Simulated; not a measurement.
# Cu2Se (Fm-3m): a soft mode frozen in

Aim: this structure of Cu2Se (Fm-3m) is to be tested for unstable modes, and one is followed downhill.

Program: an electronic-structure code. Level of theory: DFT PBEsol, scalar-relativistic, plane waves, PAW; PAW set soft_1. Results are calculated unless marked as measured.

Report form: the programs' logs are mostly left out.

## Step 1: The structure

Symmetry: Fm-3m, No. 225, cubic system. The conventional cell has a = 5.718 Å, b = 5.718 Å, c = 5.718 Å, α = 90.00°, β = 90.00°, γ = 90.00°. Nearest to Cu lie 4 Se at 2.48 Å. Nearest to Se lie 8 Cu at 2.48 Å. Farther neighbours and most contacts between anions are not listed.

Coordinates:

```cif
data_structure
_symmetry_space_group_name_H-M 'Fm-3m'
_symmetry_Int_Tables_number 225
_cell_length_a 5.7183
_cell_length_b 5.7183
_cell_length_c 5.7183
_cell_angle_alpha 90.000
_cell_angle_beta 90.000
_cell_angle_gamma 90.000
_cell_volume 186.98
loop_
_atom_site_label
_atom_site_type_symbol
_atom_site_symmetry_multiplicity
_atom_site_Wyckoff_symbol
_atom_site_fract_x
_atom_site_fract_y
_atom_site_fract_z
_atom_site_occupancy
Cu1 Cu 8 c 0.25000 0.25000 0.75000 1
Se1 Se 4 a 0.00000 0.00000 0.00000 1
```

## Step 2: Phonons on a q mesh

The cell comes from relaxations at this level that are not shown. Stability and thermal properties need the whole zone. Linear response on a 4×4×4 q mesh gives force constants as far as a supercell of that size would.

File input.yaml:

```yaml
crystal:
  lattice:
    - [0.0, 2.8591522412, 2.8591522412]
    - [2.8591522412, 0.0, 2.8591522412]
    - [2.8591522412, 2.8591522412, 0.0]
  atoms:
    - { symbol: Cu, position: [0.75, 0.75, 0.75] }
    - { symbol: Cu, position: [0.25, 0.25, 0.25] }
    - { symbol: Se, position: [0.0, 0.0, 0.0] }
kpoints:
  mp_grid: { grid: [12, 12, 12] }
hamiltonian:
  xc: pbesol
  pseudopotentials: { kind: paw, paw: { folder: soft_1 }, xc_functional: pbe }
scf:
  occupations: { method: methfessel_paxton, width: 0.2 }
output:
  eigenvalues: true
phonons:
  method: dfpt
  qmesh: [4, 4, 4]
  temperatures: { t_max: 1000, t_step: 50 }
  qpath:
    path:
      - [[0.0, 0.0, 0.0], [0.5, 0.0, 0.5], [0.625, 0.25, 0.625]]
      - [[0.375, 0.375, 0.75], [0.0, 0.0, 0.0], [0.5, 0.5, 0.5], [0.5, 0.25, 0.75], [0.5, 0.0, 0.5]]
    npoints: 10
```

Command:

```
$ dft run input.yaml --threads 4 --pin off --max-ram 10240MiB --backend cpu --events-out ev --progress --plain --runs-dir out
```

Run time: 14 min. Hardware: 4 threads of Arm Neoverse V1, shared host; peak memory 6 GiB; 56 min of CPU time.

This step gave:

```
volume per atom                                         : 15.58 Å³
gap on the k-mesh                                       : 0 eV
sum-rule residual before enforcement                    : 6.22e-5 eV/Å²
lowest frequency on the path                            : -63.99 cm⁻¹
point group                                             : m-3m
highest frequency on the path or at a solved wavevector : 202.1 cm⁻¹
highest optical mode at the zone centre (no LO-TO term) : 106.3 cm⁻¹
lowest optical zone-centre mode                         : 96.39 cm⁻¹
lowest mode on the q mesh (acoustic modes at Γ apart)   : -63.99 cm⁻¹
```

Frequencies (cm⁻¹) solved at each irreducible wavevector; negative means imaginary. Frequencies by wavevector, by row:

| q in reciprocal lattice units | star | mode 1 | mode 2 | mode 3 | mode 4 | mode 5 | mode 6 | mode 7 | mode 8 | mode 9 |
| --- | --- | --- | --- | --- | --- | --- | --- | --- | --- | --- |
| 0 0 0 | 1 | 0 | 0 | 0 | 96.4 | 96.4 | 96.4 | 106.3 | 106.3 | 106.3 |
| 0 0 0.25 | 8 | -21.6 | -21.6 | 69.1 | 100.7 | 100.7 | 103.6 | 138.2 | 138.2 | 181.2 |
| 0 0 -0.5 | 4 | -42.7 | -42.7 | 41.3 | 101.2 | 101.2 | 125.8 | 154.8 | 154.8 | 202.1 |
| 0 0.25 0.25 | 6 | -29.3 | -29.3 | 92.3 | 95.1 | 95.1 | 99.5 | 163.5 | 163.5 | 175.3 |
| 0 0.25 -0.5 | 24 | -49.3 | 6.7 | 69 | 93.2 | 99 | 118.8 | 175.8 | 183 | 198.2 |
| 0 0.25 -0.25 | 12 | -34 | 42.5 | 57.1 | 89.2 | 101.9 | 115.2 | 161.3 | 183 | 195.1 |
| 0 -0.5 -0.5 | 3 | -64 | -64 | 86.9 | 99.4 | 99.4 | 123 | 187.9 | 187.9 | 191 |
| 0.25 -0.5 -0.25 | 6 | -45.8 | 54.3 | 54.3 | 79.2 | 106.5 | 116.9 | 192.8 | 192.8 | 193.5 |

Interpolated from a 4×4×4 q mesh. The phonon branches at the labelled points (cm⁻¹):

| point | branch 1 | branch 2 | branch 3 | branch 4 | branch 5 | branch 6 | branch 7 | branch 8 | branch 9 |
| --- | --- | --- | --- | --- | --- | --- | --- | --- | --- |
| Γ | 0 | 0 | 0 | 96 | 96 | 96 | 106 | 106 | 106 |
| halfway | -29 | -29 | 92 | 95 | 95 | 100 | 164 | 164 | 175 |
| X | -64 | -64 | 87 | 99 | 99 | 123 | 188 | 188 | 191 |
| halfway | -62 | -52 | 83 | 96 | 100 | 121 | 186 | 192 | 192 |
| U | -56 | -20 | 71 | 92 | 101 | 119 | 182 | 193 | 198 |
| jump to K | -56 | -20 | 71 | 92 | 101 | 119 | 182 | 193 | 198 |
| halfway | -22 | 34 | 68 | 90 | 103 | 109 | 145 | 168 | 184 |
| Γ | 0 | 0 | 0 | 96 | 96 | 96 | 106 | 106 | 106 |
| halfway | -22 | -22 | 69 | 101 | 101 | 104 | 138 | 138 | 181 |
| L | -43 | -43 | 41 | 101 | 101 | 126 | 155 | 155 | 202 |
| halfway | -42 | 39 | 44 | 90 | 102 | 120 | 172 | 180 | 201 |
| W | -46 | 54 | 54 | 79 | 106 | 117 | 193 | 193 | 194 |
| halfway | -55 | -43 | 82 | 87 | 104 | 120 | 190 | 191 | 193 |
| X | -64 | -64 | 87 | 99 | 99 | 123 | 188 | 188 | 191 |

Symmetry leaves 8 wavevectors to solve. The lowest mode among them, the acoustic zeros apart, lies at q = (0, -0.5, -0.5) and is imaginary, 64.0i cm⁻¹, so the energy falls along it.

## Step 3: The mode frozen in, largest atomic shift 0 Å

The mode followed lies at q = (0, -0.5, -0.5) with frequency 64.0i cm⁻¹ and is 2-fold degenerate, the softest among the wavevectors solved. At small amplitude the distorted cell has space group no. 63 by a symmetry search on the positions. The undistorted cell that holds it gives the zero of energy on the same k mesh.

System of this step: Cu2Se. It takes space group Fm-3m (No. 225, cubic). Conventional cell: a = 5.718 Å, b = 5.718 Å, c = 5.718 Å, α = 90.00°, β = 90.00°, γ = 90.00°. Nearest to Cu lie 4 Se at 2.48 Å. Nearest to Se lie 8 Cu at 2.48 Å. Farther neighbours and most contacts between anions are not listed.

input.yaml, the sections that differ from step 2:

```yaml
crystal:
  lattice:
    - [0.0, -2.8591522412, -2.8591522412]
    - [0.0, 2.8591522412, -2.8591522412]
    - [5.7183044824, 0.0, 0.0]
  atoms:
    - { symbol: Cu, position: [0.0, 0.5, 0.25] }
    - { symbol: Cu, position: [0.5, 0.0, 0.75] }
    - { symbol: Cu, position: [0.0, 0.5, 0.75] }
    - { symbol: Cu, position: [0.5, 0.0, 0.25] }
    - { symbol: Se, position: [0.5, 0.5, 0.5] }
    - { symbol: Se, position: [0.0, 0.0, 0.0] }
kpoints:
  mp_grid: { grid: [10, 10, 6] }
output:
  forces: true
  stress: true
  eigenvalues: true
# hamiltonian, scf: as in step 2
# phonons: removed
```

The job ended after 9.4 s (4 threads; peak memory 0.68 GiB).

This step gave:

```yaml
pressure: -0.007233 GPa
energy_from_the_undistorted_cell: 0 meV/atom
```

The run ends at a pressure of -0.01 GPa.

## Step 4: The mode frozen in, largest atomic shift 0.14 Å

The atoms are moved along the unstable eigenvector, the largest shift by 0.14 Å, with the cell fixed.

input.yaml, the sections that differ from step 3:

```yaml
crystal:
  lattice:
    - [0.0, -2.8591522412, -2.8591522412]
    - [0.0, 2.8591522412, -2.8591522412]
    - [5.7183044824, 0.0, 0.0]
  atoms:
    - { symbol: Cu, position: [-0.0244827816, 0.5244827816, 0.25] }
    - { symbol: Cu, position: [0.5244827816, -0.0244827816, 0.75] }
    - { symbol: Cu, position: [-0.0244827816, 0.5244827816, 0.75] }
    - { symbol: Cu, position: [0.5244827816, -0.0244827816, 0.25] }
    - { symbol: Se, position: [0.4786098622, 0.4786098622, 0.5] }
    - { symbol: Se, position: [0.0213901378, 0.0213901378, 0.0] }
# kpoints, hamiltonian, scf, output: as in step 3
```

Elapsed: 15 s, on 4 threads; peak memory 0.81 GiB; 58 s of CPU time.

Numbers from this step:

| Property | Result |
| --- | --- |
| pressure | -0.01204 GPa |
| gap on the k-mesh | 0.02433 eV |
| energy from the undistorted cell | -6.559 meV/atom |

The energy, extrapolated to zero smearing, is -6.56 meV/atom against the undistorted cell.

The run ends at a pressure of -0.01 GPa, with forces up to 0.12 eV/Å.

## Step 5: Energy along the mode, all amplitudes (two of the runs are shown above)

An imaginary frequency means negative curvature, so the energy should fall and then rise again as anharmonic terms take over.

Numbers from this step:

```yaml
depth_at_the_lowest_point_sampled: 6.559 meV/atom
largest_atomic_shift_at_that_point: 0.14 Å
```

The energy from the parent by largest atomic shift:

```csv
largest atomic shift (Å),energy from the parent (meV/atom)
0.000,0
0.040,-0.748
0.080,-2.77
0.140,-6.56
0.220,-5.00
0.320,38.2
```

Displacement at unit largest shift by atom:

| atom | x (Å) | y (Å) | z (Å) | size |
| --- | --- | --- | --- | --- |
| Cu1 | 0.00 | 1.00 | 0.00 | 1.00 |
| Cu2 | 0.00 | -1.00 | 0.00 | 1.00 |
| Cu3 | 0.00 | 1.00 | 0.00 | 1.00 |
| Cu4 | 0.00 | -1.00 | 0.00 | 1.00 |
| Se5 | 0.00 | 0.00 | 0.87 | 0.87 |
| Se6 | 0.00 | 0.00 | -0.87 | 0.87 |

The lowest of the steps tried is at 0.14 Å, 6.56 meV/atom below the parent; the bottom of the well need not coincide with a step.

## Step 6: Relaxing from the distorted cell

Starting from the lowest point found, all atoms and the cell are let go, so that strain and other modes of the same symmetry can join in.

input.yaml: that of step 4 with these lines changed.

```diff
@@ -23 +23,6 @@
   eigenvalues: true
+relax:
+  adjacent_minimum: "off"
+  f_tol: 0.002
+  max_steps: 120
+  cell: { stress_tol: 0.03 }
```

Elapsed: 3.2 min, on 4 threads; peak memory 0.85 GiB.

The steps of the relaxation:

```csv
step,energy less that of the first step (eV),largest force component (eV/Å),pressure (GPa),volume (Å³)
1,0.0000,0.1191,-0.01,93.49
2,-0.0232,0.1093,-0.03,93.36
3,-0.0509,0.1008,-0.04,93.17
4,-0.0807,0.1215,-0.03,92.93
5,-0.1380,0.2149,0.44,91.53
6,-0.0751,0.1352,-0.97,92.55
7,-0.1538,0.0172,-0.14,91.95
8,-0.1540,0.0065,0.12,91.75
9,-0.1540,0.0002,0.01,91.85
10*,-0.1528,0.0013,0.00,91.85
11,-0.1528,0.0002,0.00,91.83
12*,-0.1528,0.0002,0.00,91.83
```

Relaxation steps marked * repeat the geometry before them on a plane-wave basis chosen anew for their cell, so energy and pressure can jump there. Relaxation step 6 was tried and not accepted.

Forces are held to the 8 operations that the run works with; a distortion that breaks them can't arise in this run.

| conventional cell, symmetrised | before | after | change |
| --- | --- | --- | --- |
| a (Å) | 5.718 | 6.232 | +9.0 % |
| b (Å) | 5.718 | 5.460 | -4.5 % |
| c (Å) | 5.718 | 5.398 | -5.6 % |
| volume (Å³/atom) | 15.58 | 15.31 | -1.8 % |

The atoms that moved most (Å, as changes of fractional coordinates times the final cell):

```csv
atom,dx,dy,dz,length
Se6,0.000,0.000,-0.170,0.170
Se5,0.000,0.000,0.170,0.170
Cu1,0.000,0.151,0.000,0.151
Cu2,0.000,-0.151,0.000,0.151
Cu4,0.000,-0.151,0.000,0.151
Cu3,0.000,0.151,0.000,0.151
```

This step gave:

- pressure: 0.001224 GPa
- volume per atom: 15.31 Å³
- gap on the k-mesh: 0 eV

The distorted start has space group Cmcm; the relaxation ends in Cmcm.

## Step 7: The new phase in its own primitive cell

The relaxed structure is symmetrised, reduced to its primitive cell and relaxed tightly, as its phonons need.

input.yaml, the sections that differ from step 6:

```yaml
crystal:
  lattice:
    - [3.1159536584, -2.730053544, 0.0]
    - [3.1159536584, 2.730053544, 0.0]
    - [0.0, 0.0, 5.3977375738]
  atoms:
    - { symbol: Cu, position: [0.2012482779, 0.2012482779, 0.0] }
    - { symbol: Cu, position: [0.7987517221, 0.7987517221, 0.5] }
    - { symbol: Cu, position: [0.2012482779, 0.2012482779, 0.5] }
    - { symbol: Cu, position: [0.7987517221, 0.7987517221, 0.0] }
    - { symbol: Se, position: [0.3025048057, 0.6974951943, 0.25] }
    - { symbol: Se, position: [0.6974951943, 0.3025048057, 0.75] }
kpoints:
  mp_grid: { grid: [10, 10, 8] }
relax:
  adjacent_minimum: "off"
  f_tol: 0.001
  max_steps: 60
  cell: { stress_tol: 0.01 }
# hamiltonian, scf, output: as in step 6
```

It took 40 s on 4 threads; peak memory 0.93 GiB.

Little changed from the start: no atom moved by 0.005 Å and no cell edge by 0.1 %.

Numbers from this step:

```yaml
pressure: 0.002679 GPa
```

The largest force component left is 0.46 meV/Å and the pressure is 0.003 GPa, within the tolerances set. The cell now holds 15.31 Å³/atom.

## Step 8: Modes of the new phase, k-mesh 10×10×8

A relaxed structure may still be a saddle point, so its zone-centre modes are computed. No field response is asked, since the mesh shows no gap.

input.yaml: that of step 7 with these lines changed.

```diff
@@ -20,9 +20,4 @@
 output:
-  forces: true
-  stress: true
   eigenvalues: true
-relax:
-  adjacent_minimum: "off"
-  f_tol: 0.001
-  max_steps: 60
-  cell: { stress_tol: 0.01 }
+phonons:
+  method: dfpt
```

Elapsed: 11 min, on 4 threads; peak memory 6.3 GiB.

Numbers from this step:

```yaml
sum_rule_residual_before_enforcement: 2.84e-5 eV/Å²
point_group: mmm
highest_optical_mode_at_the_zone_centre_no_lo_to_term: 208.1 cm⁻¹
lowest_optical_zone_centre_mode: -30.64 cm⁻¹
```

Patterns of degenerate modes are one choice out of their space. The modes at Γ (shares of kinetic energy by element, %) (negative means imaginary):

| mode | frequency (cm⁻¹) | symmetry | Cu % | Se % |
| --- | --- | --- | --- | --- |
| 1 | -30.6 | B1g | 75 | 25 |
| 2 | 0.0 | acoustic | 62 | 38 |
| 3 | 0.0 | acoustic | 62 | 38 |
| 4 | 0.0 | acoustic | 62 | 38 |
| 5 | 49.6 | B1u | 70 | 30 |
| 6 | 64.6 | B2g | 100 | 0 |
| 7 | 87.1 | Au | 100 | 0 |
| 8 | 91.6 | B2u | 62 | 38 |
| 9 | 107.1 | B2g | 100 | 0 |
| 10 | 113.1 | Ag | 49 | 51 |
| 11 | 122.6 | B1u | 68 | 32 |
| 12 | 131.9 | B3u | 38 | 62 |
| 13 | 135.6 | B1g | 95 | 5 |
| 14 | 168.4 | B2u | 77 | 23 |
| 15 | 168.4 | B3g | 95 | 5 |
| 16 | 172.0 | B1g | 30 | 70 |
| 17 | 179.8 | B3g | 5 | 95 |
| 18 | 208.1 | Ag | 51 | 49 |

Displacements in mode 1 (-30.6 cm⁻¹), the largest set to 1:
```
Cu1  0.00 -1.00 -0.34
Cu2  0.00  1.00 -0.34
Cu3  0.00 -1.00  0.34
Cu4  0.00  1.00  0.34
Se5 -0.78  0.00  0.00
Se6  0.78  0.00  0.00
```

Displacements in mode 14 (168.4 cm⁻¹), the largest set to 1:
```
Cu1  0.00  0.48 -1.00
Cu2  0.00  0.48  1.00
Cu3  0.00  0.48  1.00
Cu4  0.00  0.48 -1.00
Se5  0.00 -0.78  0.00
Se6  0.00 -0.78  0.00
```

Before it was imposed, the acoustic sum rule was missed by 2.8e-5 eV/Å². Small misses are needed for a sound result but don't prove that mesh and cutoff are converged. The lowest optical mode is imaginary, 30.6i cm⁻¹, so the energy falls along it.

## Step 9: What came out

```yaml
unstable_mode_of_the_parent: q = (0, -0.5, -0.5), 64i cm⁻¹
depth_at_the_lowest_point_sampled: 6.56 meV/atom
largest_atomic_shift_at_that_point: 0.14 Å
space_group_reached_within_0p01_a: Cmcm
energy_gained_over_the_parent_first_relaxation_on_the_mesh_of_the_frozen_mode: 31.9 meV/atom
volume_per_atom_phase_reached: 15.3 Å³
lowest_optical_zone_centre_mode_phase_reached: -30.6 cm⁻¹
highest_optical_mode_at_the_zone_centre_no_lo_to_term_phase_reached: 208 cm⁻¹
```

What this shows: Along this mode the structure falls into Cmcm, 31.9 meV/atom below the parent. At the parent's cell the well is 6.559 meV/atom deep on the steps tried, with its lowest point at a shift of 0.14 Å. Relaxing atoms and cell changes the gain by +25.39 meV/atom against the lowest step (energies at zero smearing). Most of the total comes from this relaxation. The new phase still has an imaginary mode at the zone centre of its cell, so it is a saddle point on the way to a lower structure. Of the 3 patterns followed to their end from this parent, this one ends 10.9 meV/atom above the lowest, Pmmn. Each path keeps the symmetry of its pattern, so a lower phase may lie along a pattern not tried. With no gap, or one that is small against the smearing, the frequencies hang on the k mesh and the smearing, most of all near Kohn anomalies. The PAW files were made for PBE and serve the other functionals too.

[Logs are printed without paths, hosts, clocks, repeated set-up lines and the standing remarks that a program may print on its own settings, such as how far it seeks lower states.]

[Hosts, paths, dates, database ids (printed as entryN), source tags and the programs' standing remarks are cut or masked in the printed files.]
